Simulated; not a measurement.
Computed results, one entry a study.

```json
{"subject": "SnSe (Pnma): band gap by G0W0 on HSE06", "lattice_ang": [[11.5022, 0.0, 0.0], [0.0, 4.154, 0.0], [0.0, 0.0, 4.4445]], "atoms": [["Sn", 0.6181, 0.75, 0.3975], ["Sn", 0.8819, 0.25, 0.8975], ["Sn", 0.3819, 0.25, 0.6025], ["Sn", 0.1181, 0.75, 0.1025], ["Se", 0.1434, 0.25, 0.5232], ["Se", 0.6434, 0.25, 0.9768], ["Se", 0.3566, 0.75, 0.0232], ["Se", 0.8566, 0.75, 0.4768]], "method": "G0W0 on HSE06, plane waves, PAW (and 1 further level or step)", "program": "unnamed code", "settings_of_one_run": "cutoff 420 eV, 2×4×4 k-mesh, default PAW, empty bands 453, screening cutoff 96 eV, screening contour deformation, QP bands (v2, c2), PAW set soft 2", "cost": "2 runs, 2.8 min in all on 1 × NVIDIA H100 80GB HBM3 (shared by 6 runs) with 3 threads of AMD EPYC 7R13 (Zen 3), shared host (the runs of this entry)", "notes": "In doubt: masses and optical values from hybrid runs of this build are listed as unsure (in some of the runs), which bears on the screening that GW takes from such a start. Geometry: measured lattice cell, ions relaxed with PBE; the structure entry is the Materials Project’s. Limits: no spin-orbit coupling. The differences hold parts that these runs do not separate: finite bands, cutoffs and mesh, points of the zone that were not corrected, the start of G0W0, spin-orbit coupling missing from it, static nuclei, no electron-hole attraction, and what each experiment reads as the gap. How much each gives is not known from the steps shown.", "results": {"hse06_gap_over_mesh_and_listed_points": "0.862 eV, from k = (0.000, 0.000, 0.350) to k = (0.000, 0.333, 0.000)", "g0w0_hse06_gap_over_9_of_18_irreducible_mesh_points": "1.227 eV, from k = (-0.500, 0.000, -0.500) to k = Γ", "gw_settings": "2×4×4 mesh, 453 empty bands, screening to 96 eV", "known_limits": "finite bands, screening cutoff and k mesh; no spin-orbit coupling in G0W0"}}
```

[Paths, hosts, dates, memory and timing lines, banners, echoed tables and standing remarks are left out of the program output.]

[Logs are printed without paths, hosts, clocks, repeated set-up lines and the standing remarks that a program may print on its own settings, such as how far it seeks lower states.]

[Runs of the session that timed out or met a known fault of the program may be left out.]

[Cells called generated may have been cut or substituted from an entry of the Crystallography Open Database or the Materials Project.]

[Hosts, paths, dates, database ids (printed as entryN), source tags and the programs' standing remarks are cut or masked in the printed files.]
